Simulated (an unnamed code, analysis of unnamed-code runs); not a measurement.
# The vacancy V_Br (site 2) in Li6MgBr8 (Fm-3m) at charge +1

Wanted: the geometry of V_Br (site 2) at charge +1 in Li6MgBr8 (Fm-3m), and the states that it brings. We take a cell of 60 host atoms with 1 Br taken out.

Program: the unnamed code. Level of theory: plane-wave PAW DFT, PBEsol; relaxation and single points of a defect supercell at fixed charge in a uniform background. Results are calculated unless marked as measured.

## 1. The starting structure

The cell holds 59 atoms: 24 Li, 4 Mg and 31 Br. Its edges and angles: a = 10.847 Å, b = 10.847 Å, c = 10.847 Å, α = 90.0°, β = 90.0°, γ = 90.0°. It derives from Li6MgBr8 (space group Fm-3m). Nearest the centre at fractional (0.250, 0.250, 0.750): Li21 at 2.71 Å, Li2 at 2.71 Å, Li13 at 2.71 Å, Li7 at 2.71 Å, Li17 at 2.71 Å, Li9 at 2.71 Å, Br54 at 3.84 Å, Br53 at 3.84 Å. The cell carries charge +1.

The host's dielectric constants go in as inputs: 3.52 for the electrons alone, 11.03 with the ions, from a response run on this crystal (DFPT, PBEsol) at that run's own cell.

The cell's shortest repeat is 10.8 Å.

## 2. Relaxation, PBEsol

Each atom starts 0.08 Å or so off its site in a random direction: a symmetric start keeps its symmetry, and would miss off-centre moves and Jahn–Teller distortions. Forces are taken at the zone centre alone. The cell holds 1 electron fewer than the neutral one, with a uniform background that keeps it neutral on the whole.

Input file qp1.relax_smeared/input.yaml:

```yaml
crystal:
  lattice:
    - [10.84714592, 0.0, 0.0]
    - [0.0, 10.84714592, 0.0]
    - [0.0, 0.0, 10.84714592]
  atoms:
    - { symbol: Li, position: [0.25, 0.0, 0.25] }
    - { symbol: Li, position: [0.25, 0.5, 0.75] }
    - { symbol: Li, position: [0.75, 0.0, 0.75] }
    - { symbol: Li, position: [0.75, 0.5, 0.25] }
    - { symbol: Li, position: [0.0, 0.25, 0.25] }
    - { symbol: Li, position: [0.0, 0.75, 0.75] }
    - { symbol: Li, position: [0.5, 0.25, 0.75] }
    - { symbol: Li, position: [0.5, 0.75, 0.25] }
    - { symbol: Li, position: [0.0, 0.25, 0.75] }
    - { symbol: Li, position: [0.0, 0.75, 0.25] }
    - { symbol: Li, position: [0.5, 0.25, 0.25] }
    - { symbol: Li, position: [0.5, 0.75, 0.75] }
    - { symbol: Li, position: [0.25, 0.0, 0.75] }
    - { symbol: Li, position: [0.25, 0.5, 0.25] }
    - { symbol: Li, position: [0.75, 0.0, 0.25] }
    - { symbol: Li, position: [0.75, 0.5, 0.75] }
    - { symbol: Li, position: [0.25, 0.25, 0.0] }
    - { symbol: Li, position: [0.25, 0.75, 0.5] }
    - { symbol: Li, position: [0.75, 0.25, 0.5] }
    - { symbol: Li, position: [0.75, 0.75, 0.0] }
    - { symbol: Li, position: [0.25, 0.25, 0.5] }
    - { symbol: Li, position: [0.25, 0.75, 0.0] }
    - { symbol: Li, position: [0.75, 0.25, 0.0] }
    - { symbol: Li, position: [0.75, 0.75, 0.5] }
    - { symbol: Mg, position: [0.0, 0.0, 0.0] }
    - { symbol: Mg, position: [0.0, 0.5, 0.5] }
    - { symbol: Mg, position: [0.5, 0.0, 0.5] }
    - { symbol: Mg, position: [0.5, 0.5, 0.0] }
    - { symbol: Br, position: [0.25, 0.25, 0.25] }
    - { symbol: Br, position: [0.25, 0.75, 0.75] }
    - { symbol: Br, position: [0.75, 0.25, 0.75] }
    - { symbol: Br, position: [0.75, 0.75, 0.25] }
    - { symbol: Br, position: [0.25, 0.25, 0.75] }
    - { symbol: Br, position: [0.25, 0.75, 0.25] }
    - { symbol: Br, position: [0.75, 0.25, 0.25] }
    - { symbol: Br, position: [0.75, 0.75, 0.75] }
    - { symbol: Br, position: [0.0, 0.24494824, 0.0] }
    - { symbol: Br, position: [0.0, 0.74494824, 0.5] }
    - { symbol: Br, position: [0.5, 0.24494824, 0.5] }
    - { symbol: Br, position: [0.5, 0.74494824, 0.0] }
    - { symbol: Br, position: [0.25505176, 0.0, 0.5] }
    - { symbol: Br, position: [0.25505176, 0.5, 0.0] }
    - { symbol: Br, position: [0.75505176, 0.0, 0.0] }
    - { symbol: Br, position: [0.75505176, 0.5, 0.5] }
    - { symbol: Br, position: [0.24494824, 0.0, 0.0] }
    - { symbol: Br, position: [0.24494824, 0.5, 0.5] }
    - { symbol: Br, position: [0.74494824, 0.0, 0.5] }
    - { symbol: Br, position: [0.74494824, 0.5, 0.0] }
    - { symbol: Br, position: [0.0, 0.0, 0.75505176] }
    - { symbol: Br, position: [0.0, 0.5, 0.25505176] }
    - { symbol: Br, position: [0.5, 0.0, 0.25505176] }
    - { symbol: Br, position: [0.5, 0.5, 0.75505176] }
    - { symbol: Br, position: [0.0, 0.0, 0.24494824] }
    - { symbol: Br, position: [0.0, 0.5, 0.74494824] }
    - { symbol: Br, position: [0.5, 0.0, 0.74494824] }
    - { symbol: Br, position: [0.5, 0.5, 0.24494824] }
    - { symbol: Br, position: [0.0, 0.25505176, 0.5] }
    - { symbol: Br, position: [0.0, 0.75505176, 0.0] }
    - { symbol: Br, position: [0.5, 0.25505176, 0.0] }
    - { symbol: Br, position: [0.5, 0.75505176, 0.5] }
  supercell: [1, 1, 1]
  defects: [{ vacancy: 32 }]
total_charge: 1
basis:
  ecutwfc: 280
  xc_grid: 2
hamiltonian:
  xc: pbesol
kpoints:
  mp_grid: { grid: [1, 1, 1] }
scf:
  occupations: { method: fermi_dirac, width: 0.01 }
  max_iter: 80
output:
  forces: true
  charged_corrections: { epsilon: 3.52, static_epsilon: 11.03 }
relax:
  f_tol: 0.01
  max_steps: 80
  random_displacement: { amplitude: 0.08, seed: 7 }
checkpoint:
  write: "../qp1.relax_smeared.run"
  compress: false
  write_wavefunctions: true
  write_every: 100000
```

Launch:

```console
> dft run input.yaml --threads 4 --pin off --max-ram 7536MiB --backend cpu --events-out ev --progress --plain --runs-dir out
```

Numbers of over 12 decimals in the logs are rounded to 6 here.

What it wrote:

```text
[... repeated set-up lines and file paths are left out, and long positions are rounded to six places ...]
Warning: basis.ecutwfc = 280 eV is below the records' recommended 420 eV, and the density's cutoff is lower with it unless basis.ecutrho_ratio is high enough to keep the records' density cutoff: compare with a run at a higher cutoff
Engine: dft, x86_64-unknown-linux-gnu
Pseudopotentials: kind: paw
Pseudopotential: Li, paw, valence charge 3, recommended cutoff 420 eV (normal), Li.paw
Pseudopotential: Mg, paw, valence charge 10, recommended cutoff 420 eV (normal), Mg.paw
Pseudopotential: Br, paw, valence charge 7, recommended cutoff 420 eV (normal), Br.paw
Functional definition: PBEsol
  exchange = pbesol_x
  correlation = pbesol_c
Crystal: 59 atoms, lattice volume = 1276.281 Å³
Basis set: ecut = 280 eV, 13613 PW (Γ), exchange–correlation on 120×120×120 points (8 copies of the dense FFT grid, shifted against one another)
Bands: 223, of which v1, the nominal top of the filled ones, is band 164 counted from 1 (163 counted from 0)
Symmetry: 1 space group operations
k-points: 1
Non-local potential: Li, projectors of the file, l = 0: 3, l = 1: 2, l = 2: 1
Non-local potential: Mg, projectors of the file, l = 0: 3, l = 1: 2, l = 2: 1
Non-local potential: Br, projectors of the file, l = 0: 2, l = 1: 2, l = 2: 2
PAW form: soft (Blöchl's): semilocal exchange-correlation on the pseudo side does not see the compensation charge
PAW frozen core: Mg, regenerated for the run's functional, and the local potential with it (the file was generated under x = pbe(κ = 0.804, μ = 0.219515), c = pbe(β = 0.066725))
PAW frozen core: Br, regenerated for the run's functional, and the local potential with it (the file was generated under x = pbe(κ = 0.804, μ = 0.219515), c = pbe(β = 0.066725))
PAW one-centre angular grid: Li, 110 points (default); XC on 64 Gauss nodes
PAW one-centre angular grid: Mg, 110 points (default); XC on 64 Gauss nodes
PAW one-centre angular grid: Br, 110 points (default); XC on 64 Gauss nodes
Initial density: superposition of atomic densities (neutral atoms scaled as one to the charged cell's electrons: chi_scale 0, normalization atom), corrected by the library's trained network
Initial wavefunctions: pseudopotential atomic-orbital guess
Functional: x = pbesol(κ = 0.804, μ = 0.123457), c = pbesol(β = 0.046)
SCF iter   1: F=—  HF=-97442.190733 eV  |F-HF|=—  |Δ(HF+E_count)|=         —  Δρ=2.24e-3  dr2=2.70e-1  ethr=1.77e-3  ⟨swp⟩=7.0  Hψ=1059  notcnv=0  defer=46
preconditioner: auto → Resta (q_TF=auto, 2.175 Å⁻¹)  ε∞=2.9  [insulator: Δε(μ)=3.268 eV  Ē_g=11.772 eV  σ=0.010 eV  W_gap=1.00  n_scr=250 (ndim 8)  ℏωp=16.4 eV  f_vac=0.015  D(μ)=0.00/eV (n_scr^D=0)  ε∞_Penn≈2.9]
SCF iter   2: F=—  HF=-97442.126982 eV  |F-HF|=—  |Δ(HF+E_count)|=   6.38e-2  Δρ=1.28e-3  dr2=7.34e-2  ethr=8.23e-5  ⟨swp⟩=3.0  Hψ=288  notcnv=0  defer=53
SCF iter   3: F=—  HF=-97442.117732 eV  |F-HF|=—  |Δ(HF+E_count)|=   9.25e-3  Δρ=3.83e-4  dr2=5.79e-3  ethr=2.24e-5  ⟨swp⟩=4.0  Hψ=275  notcnv=0  defer=53
SCF iter   4: F=—  HF=-97442.121967 eV  |F-HF|=—  |Δ(HF+E_count)|=   4.24e-3  Δρ=1.39e-4  dr2=8.30e-4  ethr=1.76e-6  ⟨swp⟩=3.0  Hψ=270  notcnv=0  defer=53
SCF iter   5: F=—  HF=-97442.126275 eV  |F-HF|=—  |Δ(HF+E_count)|=   4.31e-3  Δρ=5.44e-5  dr2=1.06e-4  ethr=2.53e-7  ⟨swp⟩=3.0  Hψ=394  notcnv=0  defer=53
SCF iter   6: F=—  HF=-97442.126508 eV  |F-HF|=—  |Δ(HF+E_count)|=   2.33e-4  Δρ=1.37e-5  dr2=5.18e-6  ethr=3.23e-8  ⟨swp⟩=3.0  Hψ=337  notcnv=0  defer=53
SCF iter   7: F=-97442.126526 eV  HF=-97442.126525 eV  |F-HF|=5.17e-7  |Δ(HF+E_count)|=   1.73e-5  Δρ=3.54e-6  dr2=3.15e-7  ethr=7.62e-10  ⟨swp⟩=5.0  Hψ=649  notcnv=0
SCF 1 converged in 7 iterations: F = -97442.126526 eV  dr2 = 3.15e-7
  greatest PAW one-centre occupation: 1.001 electrons in one spin orbital (limit 2), on the Mg atom at site 27 (counted from 0), in its partial waves of l = 1
relax step   1: F+E_penalty+E_count = -97442.12652594 eV  Δ(F+E_penalty+E_count) = +0.000e0 eV  max|allowed force component| = 6.718e-1 eV/Å  Δτ_max = 0.0000 Å  (7 SCF iters, dr2 threshold 2.50e-6 eV, accepted)
[... the SCF cycles and remarks between the steps are left out from here to the last step ...]
relax step   2: F+E_penalty+E_count = -97443.13517628 eV  Δ(F+E_penalty+E_count) = -1.009e0 eV  max|allowed force component| = 2.308e-1 eV/Å  Δτ_max = 0.1950 Å  (6 SCF iters, dr2 threshold 2.82e-5 eV, accepted)
relax step   3: F+E_penalty+E_count = -97443.26411149 eV  Δ(F+E_penalty+E_count) = -1.289e-1 eV  max|allowed force component| = 1.812e-2 eV/Å  Δτ_max = 0.1037 Å  (6 SCF iters, dr2 threshold 3.33e-6 eV, accepted)
SCF iter   1: F=—  HF=-97443.259585 eV  |F-HF|=—  |Δ(HF+E_count)|=         —  Δρ=7.17e-4  dr2=4.58e-3  ethr=1.05e-5  ⟨swp⟩=6.0  Hψ=598  notcnv=0  defer=53
SCF iter   2: F=—  HF=-97443.258757 eV  |F-HF|=—  |Δ(HF+E_count)|=   8.27e-4  Δρ=3.57e-4  dr2=1.02e-3  ethr=1.40e-6  ⟨swp⟩=2.0  Hψ=395  notcnv=0  defer=53
SCF iter   3: F=—  HF=-97443.258637 eV  |F-HF|=—  |Δ(HF+E_count)|=   1.20e-4  Δρ=3.26e-5  dr2=1.38e-5  ethr=3.10e-7  ⟨swp⟩=2.0  Hψ=335  notcnv=0  defer=53
SCF iter   4: F=—  HF=-97443.265478 eV  |F-HF|=—  |Δ(HF+E_count)|=   6.84e-3  Δρ=1.77e-5  dr2=3.75e-6  ethr=4.22e-9  ⟨swp⟩=2.0  Hψ=337  notcnv=0  defer=53
SCF iter   5: F=—  HF=-97443.265479 eV  |F-HF|=—  |Δ(HF+E_count)|=   7.70e-7  Δρ=4.26e-6  dr2=2.44e-7  ethr=1.14e-9  ⟨swp⟩=2.0  Hψ=334  notcnv=0  defer=53
SCF iter   6: F=-97443.265479 eV  HF=-97443.265479 eV  |F-HF|=9.46e-10  |Δ(HF+E_count)|=   1.30e-7  Δρ=8.48e-7  dr2=1.27e-8  ethr=3.05e-11  ⟨swp⟩=4.0  Hψ=681  notcnv=0
SCF 4 converged in 6 iterations: F = -97443.265479 eV  dr2 = 1.27e-8
relax step   4: F+E_penalty+E_count = -97443.26547927 eV  Δ(F+E_penalty+E_count) = -1.368e-3 eV  max|allowed force component| = 1.586e-3 eV/Å  Δτ_max = 0.0112 Å  (6 SCF iters, accepted)
NSCF: frozen V_eff on 1 k-points
the band table was solved once a step of the walk had ended and its energy, with any forces and stress, was formed, with the checks that follow a solve (1187 applications of the Hamiltonian). They found nothing against the state; [...]
SCF converged after 6 iterations
Free energy (F): -97443.265479 eV
Harris-Foulkes:  -97443.265479 eV  (|F-HF|=9.46e-10)
Internal energy: -97443.265479 eV  (E = F + TS)
E sigma→0 (E₀):  -97443.265479 eV
Fermi energy:    4.395845 eV
--- Per-component energies (eV) ---
  E_band       = -4017.316798
  E_kinetic    = 4975.524135
  E_local      = -17401.608846  (includes V_loc(G=0)·N_el)
  E_nonlocal   = 1781.081298
  E_hartree    = 5553.358093
  E_xc         = -8492.093247
  E_vxc        = -3718.582418  (∫ρ·V_xc dr)
  E_paw        = -69888.724031  (= ΣΔE_a)
  E_vpaw       = -760.473509  (= ΣTr[D̂ρ^β])
  E_aug_tail   = 0.023536  (compensation charges beyond the density's cutoff)
  E_ewald      = -13973.922247
  E_core_change = 3.095829  (= ΣΔE_core)
  E_smearing   = -0.000000  (= −TS)
  E_closure    = -0.000000  (closes the sum)
  E_deformation_potential = 10.546683  (in the stress; not in F)
  Σ components = -97443.265479   (vs F -97443.265479, Δ=0.00e0)
--- Forces (eV/Å), atoms counted from 1 ---
  atom   1  Li     0.00005046    -0.00006087     0.00074829
  atom   2  Li    -0.00015331    -0.00019730     0.00017416
  [... 4 atoms left out ...]
  atom   7  Li     0.00000898    -0.00021407    -0.00038841
  [... 1 atom left out ...]
  atom   9  Li     0.00061332    -0.00098714    -0.00085665
  [... 3 atoms left out ...]
  atom  13  Li     0.00041383    -0.00025833     0.00035540
  [... 3 atoms left out ...]
  atom  17  Li    -0.00072491     0.00048721    -0.00040595
  [... 3 atoms left out ...]
  atom  21  Li     0.00011748     0.00099989     0.00079263
  [... 22 atoms left out ...]
  atom  44  Br     0.00052445     0.00053866    -0.00066308
  [... 6 atoms left out ...]
  atom  51  Br    -0.00082179    -0.00044696    -0.00072835
  [... 1 atom left out ...]
  atom  53  Br     0.00083646    -0.00100623     0.00013698
  atom  54  Br    -0.00091997     0.00108067    -0.00015792
  [... 5 atoms left out ...]
  max |Σ_I F_I| component: 5.91e-4 eV/Å
--- Charged-cell corrections in eV (Makov–Payne, q = +1.000 e, ε = 11.030) ---
  F (periodic)     = -97443.265479  (uncorrected; the corrections below are reported, never added to it)
  E_corr1          = +0.170740  (monopole, q²α_M/2εL)
  F Makov-Payne    = -97443.094739  (F + E_corr1; no measured alignment; for a localised charge, not one spread in a band: unchecked)
  no potential alignment in this run, which stands beside a crystal: run the host's input off dft write-host-input, and read the two finished runs by dft place-levels (neither reads a slab, a wire or a sheet, whose cell leaves a vacuum)
--- Band table (eV) ---
  k-point 0: bands = ["-71.5099", "-71.5098", "-71.5097", "-71.5096", [... 215 left out ...] "10.7067", "10.7967", "10.7967", "10.9836"]
--- Relaxed structure (4 steps of the walk, 4 accepted, 0 SCFs on fresh bases) ---
  F+E_penalty+E_count = -97443.26547927 eV   max|allowed force component| = 1.586e-3 eV/Å
  atoms:
    - { symbol: Li, position: [0.250609, -0.003780, 0.249532] }
    - { symbol: Li, position: [0.250578, 0.520574, 0.749688] }
    [... 4 atoms left out ...]
    - { symbol: Li, position: [0.522210, 0.248937, 0.749769] }
    [... 1 atom left out ...]
    - { symbol: Li, position: [-0.021043, 0.249174, 0.749790] }
    [... 3 atoms left out ...]
    - { symbol: Li, position: [0.250518, -0.022644, 0.749601] }
    [... 3 atoms left out ...]
    - { symbol: Li, position: [0.250770, 0.248852, 0.021337] }
    [... 3 atoms left out ...]
    - { symbol: Li, position: [0.250565, 0.248797, 0.478072] }
    [... 22 atoms left out ...]
    - { symbol: Br, position: [0.247255, 0.004440, -0.005831] }
    [... 6 atoms left out ...]
    - { symbol: Br, position: [0.495125, 0.493456, 0.753021] }
    [... 1 atom left out ...]
    - { symbol: Br, position: [0.006019, 0.493602, 0.746340] }
    - { symbol: Br, position: [0.495118, 0.004382, 0.746343] }
    [... 5 atoms left out ...]
```

Wall time 8.7 s (4 threads of Intel Xeon Platinum 8488C (Sapphire Rapids), shared host); peak memory 0.86 GiB.

Relaxation path:

```
step  energy less that of the first step (eV)  largest force component (eV/Å)
   1                                   0.0000                          0.6718
   2                                  -1.0087                          0.2308
   3                                  -1.1376                          0.0181
   4                                  -1.1390                          0.0016
```

The atoms that moved most (Å, from the sites as typed, ahead of the random displacement, the mean shift of all atoms taken out):

```
atom      dx      dy      dz  length
Li17   0.002  -0.001   0.235   0.235
 Li9  -0.235   0.002   0.001   0.235
Li13  -0.001  -0.235  -0.001   0.235
 Li7   0.234   0.000   0.001   0.234
 Li2   0.000   0.234   0.000   0.234
Li21   0.000  -0.002  -0.234   0.234
Br38  -0.060   0.018   0.060   0.087
Br41  -0.018  -0.061  -0.060   0.087
```

The largest force component ends at 0.0016 eV/Å, within the tolerance of 0.01 eV/Å. The energy fell by 1.14 eV, counted from the randomly displaced start.

Neighbours of the ideal centre at the end:

```
atom  distance (Å)
 Li2         2.935
 Li9         2.940
Li17         2.943
Li21         2.950
 Li7         2.953
Li13         2.957
Br41         3.740
Br53         3.740
Br36         3.744
Br45         3.745
Br51         3.748
Br56         3.748
Br48         3.754
Br58         3.754
Br44         3.756
Br38         3.757
```

(Continued in part 2 of 2.)

[Logs are printed without paths, hosts, clocks, repeated set-up lines and the standing remarks that a program may print on its own settings, such as how far it seeks lower states.]

[Hosts, paths, dates, database ids (printed as entryN), source tags and the programs' standing remarks are cut or masked in the printed files.]

[A defect's name tells the site on which it was built; relaxed atoms can leave that site.]

[For some hosts the program warned that the k-mesh of the response run may be too coarse for force constants and the static dielectric constant; such warnings are not shown here.]
